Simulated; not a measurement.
**Collinear magnetic orders of NaNiO2**

Wanted: the moments of NaNiO2 and the energy of each order that was tried.

Program: an electronic-structure code. Level of theory: PBEsol with U = 6 eV on Ni d; plane-wave spin-polarised DFT, collinear, PAW, self-consistent single point; PAW set soft_1. Results are calculated unless marked as measured.

The experiments to compare with:

For NaNiO2, monoclinic Jahn-Teller distorted layered structure (30 g polycrystalline, solid-state synthesis in O2), “Ordering and Spin Waves in NaNiO2 : A Stacked Quantum Ferromagnet” (2004, arxiv:cond-mat/0409727) gives, by neutron diffraction: moment (ordered moment per Ni, approximate) about 1 μB [only stated as consistent with modelling of very weak magnetic Bragg peaks; no refined …].

This is a report of a sequence of runs, with most program output left out.

## Step 1: The starting structure

It takes space group C2/m (No. 12, monoclinic). Conventional cell: a = 5.330 Å, b = 2.860 Å, c = 5.590 Å, α = 90.00°, β = 110.50°, γ = 90.00°. Nearest to Na lie 6 O at 2.29 to 2.34 Å. Ni has 6 O at 1.95 to 2.17 Å nearest. Nearest to O lie 3 Ni at 1.95 to 2.17 Å and 3 Na at 2.29 to 2.34 Å. Farther neighbours and most contacts between anions are not listed.

## Step 2: Run 1 (ferro +)

The density is converged from the given moments; the state reached depends on that start.

All moments start parallel, the simplest order.

input.yaml

```yaml
crystal:
  lattice:
    - [2.665, -1.43, 0.0]
    - [2.665, 1.43, 0.0]
    - [-1.9576592612, 0.0, 5.2359975379]
  atoms:
    - { symbol: Na, position: [0.5, 0.5, 0.5] }
    - { symbol: Ni, position: [0.0, 0.0, 0.0], spin: 2.0 }
    - { symbol: O, position: [0.278, 0.278, 0.795] }
    - { symbol: O, position: [0.722, 0.722, 0.205] }
magnetization:
  spin_polarized: true
kpoints:
  mp_grid: { grid: [12, 12, 6] }
hamiltonian:
  xc: pbesol
  hubbard:
    sites: [{ species: Ni, l: d, u_eff: 6.0 }]
    projectors: ortho-atomic
  pseudopotentials: { kind: paw, paw: { folder: soft_1 }, xc_functional: pbe }
scf:
  occupations: { method: fermi_dirac, width: 0.05 }
checkpoint:
  write: ground.run
  compress: false
  write_wavefunctions: false
  write_every: 100000
```

Started as:

```
$ dft run input.yaml --threads 4 --pin off --max-ram 8192MiB --backend cpu --events-out ev --progress --plain --runs-dir out
```

Elapsed: 18 s, on 4 threads of Arm Neoverse V1, shared host; peak memory 1.7 GiB; 70 s of CPU time.

Site moment by atom:

```csv
atom,site moment (μB)
Na1,0.00
Ni2,1.13
O3,-0.08
O4,-0.08
```

The run ends ferromagnetic, with moments up to 1.13 μB.

## Step 3: Run 2 (antiferro q=(0,1/2,0) +−)

Wavevectors q are in fractions of the reciprocal vectors of the first cell as typed.

Now an order with opposed moments, at the same cutoff and smearing.

To compare like with like, the orbital state of the lowest run so far is carried over.

The cell is doubled to 8 atoms to hold this order.

input.yaml

```yaml
crystal:
  lattice:
    - [2.665, -1.43, 0.0]
    - [5.33, 2.86, 0.0]
    - [-1.9576592612, 0.0, 5.2359975379]
  atoms:
    - { symbol: Na, position: [0.5, 0.25, 0.5] }
    - { symbol: Na, position: [0.5, 0.75, 0.5] }
    - { symbol: Ni, position: [0.0, 0.0, 0.0], spin: 2.0 }
    - { symbol: Ni, position: [0.0, 0.5, 0.0], spin: -2.0 }
    - { symbol: O, position: [0.278, 0.139, 0.795] }
    - { symbol: O, position: [0.278, 0.639, 0.795] }
    - { symbol: O, position: [0.722, 0.361, 0.205] }
    - { symbol: O, position: [0.722, 0.861, 0.205] }
magnetization:
  spin_polarized: true
kpoints:
  mp_grid: { grid: [12, 6, 6] }
hamiltonian:
  xc: pbesol
  hubbard:
    occupation_matrices:
      a1_more:
        matrix:
          - [0.9975, -0.0012, 0.0, -0.0002, 0.0]
          - [-0.0012, 0.9922, 0.0, -0.0037, 0.0]
          - [0.0, 0.0, 0.8223, 0.0, 0.1148]
          - [-0.0002, -0.0037, 0.0, 0.9944, 0.0]
          - [0.0, 0.0, 0.1148, 0.0, 0.9225]
      a1_less:
        matrix:
          - [0.9948, 0.0312, 0.0, 0.0252, 0.0]
          - [0.0312, 0.5277, 0.0, -0.3747, 0.0]
          - [0.0, 0.0, 0.5876, 0.0, 0.2948]
          - [0.0252, -0.3747, 0.0, 0.6981, 0.0]
          - [0.0, 0.0, 0.2948, 0.0, 0.7848]
    sites:
      - { site: 2, l: d, u_eff: 6.0, starting_ns: [{ spin: up, occupation_matrix: a1_more }, { spin: down, occupation_matrix: a1_less }] }
      - { site: 3, l: d, u_eff: 6.0, starting_ns: [{ spin: up, occupation_matrix: a1_less }, { spin: down, occupation_matrix: a1_more }] }
    projectors: ortho-atomic
  pseudopotentials: { kind: paw, paw: { folder: soft_1 }, xc_functional: pbe }
scf:
  occupations: { method: fermi_dirac, width: 0.05 }
  lower_state_search: "off"
checkpoint:
  write: ground.run
  compress: false
  write_wavefunctions: false
  write_every: 100000
```

Wall time 50 s (4 threads); peak memory 1.5 GiB.

Site moment by atom:

| atom | site moment (μB) |
| --- | --- |
| Na1 | 0.00 |
| Na2 | 0.00 |
| Ni3 | 1.09 |
| Ni4 | -1.09 |
| O5 | 0.06 |
| O6 | -0.06 |
| O7 | -0.06 |
| O8 | 0.06 |

The run ends antiferromagnetic, with moments up to 1.09 μB, 2.63 meV an atom above the first run in free energy.

## Step 4: Order 3, typed as antiferro q=(1/2,1/2,0) +−

To compare like with like, the orbital state of the lowest run so far is carried over.

This order needs a doubled cell of 8 atoms.

This run holds the same structure in another cell (a 3.024 → 6.049 Å, b 6.049 → 5.330 Å, α 108.0 → 110.5°, γ 56.4 → 28.2°).

input.yaml, the sections that differ from step 3:

```yaml
crystal:
  lattice:
    - [5.33, -2.86, 0.0]
    - [5.33, 0.0, 0.0]
    - [-1.9576592612, 0.0, 5.2359975379]
  atoms:
    - { symbol: Na, position: [0.0, 0.5, 0.5] }
    - { symbol: Na, position: [0.5, 0.5, 0.5] }
    - { symbol: Ni, position: [0.0, 0.0, 0.0], spin: 2.0 }
    - { symbol: Ni, position: [0.5, 0.0, 0.0], spin: -2.0 }
    - { symbol: O, position: [0.0, 0.278, 0.795] }
    - { symbol: O, position: [0.5, 0.278, 0.795] }
    - { symbol: O, position: [0.0, 0.722, 0.205] }
    - { symbol: O, position: [0.5, 0.722, 0.205] }
kpoints:
  mp_grid: { grid: [6, 12, 6] }
# magnetization, hamiltonian, scf, checkpoint: as in step 3
```

The job ended after 13 s (4 threads; peak memory 0.97 GiB; 53 s of CPU time).

Site moment by atom:

```
atom  site moment (μB)
 Na1              0.00
 Na2              0.00
 Ni3              1.13
 Ni4             -1.13
  O5              0.19
  O6             -0.19
  O7              0.19
  O8             -0.19
```

The run ends antiferromagnetic, with moments up to 1.13 μB, 0.333 meV an atom below the first run in free energy.

## Step 5: Order 4, typed as antiferro q=(1/2,1/2,1/2) +−

To compare like with like, the orbital state of the lowest run so far is carried over.

The cell is doubled to 8 atoms to hold this order.

This run holds the same structure in another cell (c 5.590 → 5.474 Å, α 110.5 → 82.6°, β 108.0 → 76.3°).

input.yaml

```yaml
crystal:
  lattice:
    - [5.33, -2.86, 0.0]
    - [5.33, 0.0, 0.0]
    - [0.7073407388, -1.43, 5.2359975379]
  atoms:
    - { symbol: Na, position: [0.75, 0.5, 0.5] }
    - { symbol: Na, position: [0.25, 0.5, 0.5] }
    - { symbol: Ni, position: [0.0, 0.0, 0.0], spin: 2.0 }
    - { symbol: Ni, position: [0.5, 0.0, 0.0], spin: -2.0 }
    - { symbol: O, position: [0.6025, 0.278, 0.795] }
    - { symbol: O, position: [0.1025, 0.278, 0.795] }
    - { symbol: O, position: [0.8975, 0.722, 0.205] }
    - { symbol: O, position: [0.3975, 0.722, 0.205] }
magnetization:
  spin_polarized: true
kpoints:
  mp_grid: { grid: [11, 11, 11] }
hamiltonian:
  xc: pbesol
  hubbard:
    occupation_matrices:
      a1_more:
        matrix:
          - [0.9979, -0.0006, 0.0, -0.0004, 0.0]
          - [-0.0006, 0.9952, 0.0, -0.0019, 0.0]
          - [0.0, 0.0, 0.8253, 0.0, 0.1227]
          - [-0.0004, -0.0019, 0.0, 0.9967, 0.0]
          - [0.0, 0.0, 0.1227, 0.0, 0.9108]
      a1_less:
        matrix:
          - [0.9931, 0.0342, 0.0, 0.0288, 0.0]
          - [0.0342, 0.536, 0.0, -0.372, 0.0]
          - [0.0, 0.0, 0.5734, 0.0, 0.2903]
          - [0.0288, -0.372, 0.0, 0.6963, 0.0]
          - [0.0, 0.0, 0.2903, 0.0, 0.7968]
    sites:
      - { site: 2, l: d, u_eff: 6.0, starting_ns: [{ spin: up, occupation_matrix: a1_more }, { spin: down, occupation_matrix: a1_less }] }
      - { site: 3, l: d, u_eff: 6.0, starting_ns: [{ spin: up, occupation_matrix: a1_less }, { spin: down, occupation_matrix: a1_more }] }
    projectors: ortho-atomic
  pseudopotentials: { kind: paw, paw: { folder: soft_1 }, xc_functional: pbe }
scf:
  occupations: { method: fermi_dirac, width: 0.05 }
  lower_state_search: "off"
checkpoint:
  write: ground.run
  compress: false
  write_wavefunctions: false
  write_every: 100000
```

Elapsed: 33 s, on 4 threads; peak memory 2 GiB.

The run ends antiferromagnetic, with moments up to 1.12 μB, 0.173 meV an atom above the first run in free energy.

## Step 6: Run 5 (antiferro q=(0,0,1/2) +−)

The shells start from the occupation matrices of the lowest run so far, in the hope that the orders share one orbital state.

This order needs a doubled cell of 8 atoms.

This run holds the same structure in another cell (a 6.049 → 3.024 Å, b 5.330 → 3.024 Å, c 5.474 → 11.180 Å, α 82.6 → 108.0°, β 76.3 → 108.0°, γ 28.2 → 56.4°).

input.yaml, the sections that differ from step 5:

```yaml
crystal:
  lattice:
    - [2.665, -1.43, 0.0]
    - [2.665, 1.43, 0.0]
    - [-3.9153185224, 0.0, 10.4719950758]
  atoms:
    - { symbol: Na, position: [0.5, 0.5, 0.25] }
    - { symbol: Na, position: [0.5, 0.5, 0.75] }
    - { symbol: Ni, position: [0.0, 0.0, 0.0], spin: 2.0 }
    - { symbol: Ni, position: [0.0, 0.0, 0.5], spin: -2.0 }
    - { symbol: O, position: [0.278, 0.278, 0.3975] }
    - { symbol: O, position: [0.278, 0.278, 0.8975] }
    - { symbol: O, position: [0.722, 0.722, 0.1025] }
    - { symbol: O, position: [0.722, 0.722, 0.6025] }
kpoints:
  mp_grid: { grid: [12, 12, 3] }
# magnetization, hamiltonian, scf, checkpoint: as in step 5
```

Elapsed: 30 s, on 4 threads; peak memory 1 GiB; 1.9 min of CPU time.

The run ends antiferromagnetic, with moments up to 1.12 μB, 0.725 meV an atom above the first run in free energy.

## Step 7: Run 6 (ferro +)

An open shell under U can end in several orbital states, so this order is run again from the occupation matrices of the lowest run so far.

input.yaml

```yaml
crystal:
  lattice:
    - [2.665, -1.43, 0.0]
    - [2.665, 1.43, 0.0]
    - [-1.9576592612, 0.0, 5.2359975379]
  atoms:
    - { symbol: Na, position: [0.5, 0.5, 0.5] }
    - { symbol: Ni, position: [0.0, 0.0, 0.0], spin: 2.0 }
    - { symbol: O, position: [0.278, 0.278, 0.795] }
    - { symbol: O, position: [0.722, 0.722, 0.205] }
magnetization:
  spin_polarized: true
kpoints:
  mp_grid: { grid: [12, 12, 6] }
hamiltonian:
  xc: pbesol
  hubbard:
    occupation_matrices:
      a1_more:
        matrix:
          - [0.9979, -0.0006, 0.0, -0.0004, 0.0]
          - [-0.0006, 0.9952, 0.0, -0.0019, 0.0]
          - [0.0, 0.0, 0.8253, 0.0, 0.1227]
          - [-0.0004, -0.0019, 0.0, 0.9967, 0.0]
          - [0.0, 0.0, 0.1227, 0.0, 0.9108]
      a1_less:
        matrix:
          - [0.9931, 0.0342, 0.0, 0.0288, 0.0]
          - [0.0342, 0.536, 0.0, -0.372, 0.0]
          - [0.0, 0.0, 0.5734, 0.0, 0.2903]
          - [0.0288, -0.372, 0.0, 0.6963, 0.0]
          - [0.0, 0.0, 0.2903, 0.0, 0.7968]
    sites:
      - { site: 1, l: d, u_eff: 6.0, starting_ns: [{ spin: up, occupation_matrix: a1_more }, { spin: down, occupation_matrix: a1_less }] }
    projectors: ortho-atomic
  pseudopotentials: { kind: paw, paw: { folder: soft_1 }, xc_functional: pbe }
scf:
  occupations: { method: fermi_dirac, width: 0.05 }
  lower_state_search: "off"
checkpoint:
  write: ground.run
  compress: false
  write_wavefunctions: false
  write_every: 100000
```

Wall time 12 s (4 threads); peak memory 0.65 GiB.

The run ends ferromagnetic, with moments up to 1.13 μB.

It ends on the same state as the earlier run of this order.

## Step 8: Run 7 (antiferro q=(0,1/2,0) +−)

The same order again, its shells started from the orbital state of the lowest run.

input.yaml: that of step 7 with these lines changed.

```diff
@@ -3,9 +3,13 @@
     - [2.665, -1.43, 0.0]
-    - [2.665, 1.43, 0.0]
+    - [5.33, 2.86, 0.0]
     - [-1.9576592612, 0.0, 5.2359975379]
   atoms:
-    - { symbol: Na, position: [0.5, 0.5, 0.5] }
+    - { symbol: Na, position: [0.5, 0.25, 0.5] }
+    - { symbol: Na, position: [0.5, 0.75, 0.5] }
     - { symbol: Ni, position: [0.0, 0.0, 0.0], spin: 2.0 }
-    - { symbol: O, position: [0.278, 0.278, 0.795] }
-    - { symbol: O, position: [0.722, 0.722, 0.205] }
+    - { symbol: Ni, position: [0.0, 0.5, 0.0], spin: -2.0 }
+    - { symbol: O, position: [0.278, 0.139, 0.795] }
+    - { symbol: O, position: [0.278, 0.639, 0.795] }
+    - { symbol: O, position: [0.722, 0.361, 0.205] }
+    - { symbol: O, position: [0.722, 0.861, 0.205] }
 magnetization:
@@ -13,3 +17,3 @@
 kpoints:
-  mp_grid: { grid: [12, 12, 6] }
+  mp_grid: { grid: [12, 6, 6] }
 hamiltonian:
@@ -33,3 +37,4 @@
     sites:
-      - { site: 1, l: d, u_eff: 6.0, starting_ns: [{ spin: up, occupation_matrix: a1_more }, { spin: down, occupation_matrix: a1_less }] }
+      - { site: 2, l: d, u_eff: 6.0, starting_ns: [{ spin: up, occupation_matrix: a1_more }, { spin: down, occupation_matrix: a1_less }] }
+      - { site: 3, l: d, u_eff: 6.0, starting_ns: [{ spin: up, occupation_matrix: a1_less }, { spin: down, occupation_matrix: a1_more }] }
     projectors: ortho-atomic
```

Run time: 48 s. Hardware: 4 threads; peak memory 1.5 GiB.

The run ends antiferromagnetic, with moments up to 1.09 μB, 2.63 meV an atom above the first run in free energy.

It ends on the same state as the earlier run of this order.

## Step 9: The states side by side

Lowest of the starts tried; no proof of the ground state. Ranking, by row:

```
                 typed order        final state  order kept  energy over the lowest (meV an atom)  energy (meV a magnetic atom)  largest moment (μB)  net moment (μB a cell)  atoms
  antiferro q=(1/2,1/2,0) +-  antiferromagnetic         yes                                     0                             0                1.129                       0      8
                     ferro +      ferromagnetic         yes                                 0.333                         1.331                1.132                       1      4
antiferro q=(1/2,1/2,1/2) +-  antiferromagnetic         yes                                 0.506                         2.023                1.124                       0      8
    antiferro q=(0,0,1/2) +-  antiferromagnetic         yes                                 1.058                          4.23                1.122                       0      8
    antiferro q=(0,1/2,0) +-  antiferromagnetic         yes                                 2.961                         11.84                1.088                       0      8
```

## Step 10: Against a Heisenberg model

Couplings from a run on the lowest state (constrained moments), for some of the shells:

```csv
pair,distance (Å),mean J (meV),range within the shell (meV)
Ni–Ni,2.86,2.33,0
Ni–Ni,3.02,-0.441,0
Ni–Ni,5.05,0.0162,0
Ni–Ni,5.33,-0.0798,0
Ni–Ni,5.47,0.0256,0
Ni–Ni,5.59,-0.00445,0
Ni–Ni,5.72,0.0400,0
Ni–Ni,6.05,0.925,0
```

With E = −Σ J e·e over ordered pairs, summed pair by pair out to 11.54 Å, the orders cost (meV a magnetic atom):

```
                 typed order  self-consistent  from the couplings
  antiferro q=(1/2,1/2,0) +-              0.0                 0.0
                     ferro +              1.3                 3.3
antiferro q=(1/2,1/2,1/2) +-              2.0                 2.0
    antiferro q=(0,0,1/2) +-              4.2                 5.0
    antiferro q=(0,1/2,0) +-             11.8                12.4
```

## Step 11: Summary of results

```json
{
  "lowest state found": "antiferromagnetic (typed antiferro q=(1/2,1/2,0) +−)",
  "largest site moment in that state": "1.13 μB",
  "net moment a cell in that state": "0 μB",
  "next state": "ferromagnetic, 1.33 meV a magnetic atom higher"
}
```

What this shows: Of the runs that finished, the antiferromagnetic state from the start «antiferro q=(1/2,1/2,0) +−» lies lowest, with moments up to 1.13 μB, 1.3 meV a magnetic atom below the next, a ferromagnetic state. The two lowest states lie so close that the mesh, the functional or spin–orbit coupling could swap them. The moments on Ni change by no more than 4 % between the orders, so they keep their size. The couplings rank the orders otherwise than the self-consistent runs; why was not tested. These are free energies at a smearing of 0.05 eV.

What this leaves open: The k meshes of the cells are not all equivalent, which blurs small differences. Only free energies at a smearing of 0.05 eV are compared; with states at the Fermi level the differences shift at zero width. Only the starts of this study were tried; further patterns, canted and longer-period orders are not in the ranking. Computed site moments are spin alone, inside a sphere; measured ones hold the orbital part as well. The cell is a database entry; whether it is the phase that this substance takes at low temperature was not checked, so the results belong to this structure alone. The program's own search for lower states was off in the run that this rests on.

Calculation against experiment:

```
        quantity  measured  PBEsol with U = 6 eV on Ni d
moment (Ni) (μB)         1                1.13 (+12.9 %)
```

Measured values from arxiv:cond-mat/0409727 (2004).

Verdict: The moment is off by +12.9 %. No cell relaxation is part of this session.

[Logs and program files are shortened in this print: banners, set-up blocks, solver, clock and traceback lines can be left out without a mark of their own.]

[Logs are printed without paths, hosts, clocks, repeated set-up lines and the standing remarks that a program may print on its own settings, such as how far it seeks lower states.]

[Hosts, paths, dates, database ids (printed as entryN), source tags and the programs' standing remarks are cut or masked in the printed files.]

[Where a cell is said to come from a database of computed structures, the database is the Materials Project.]
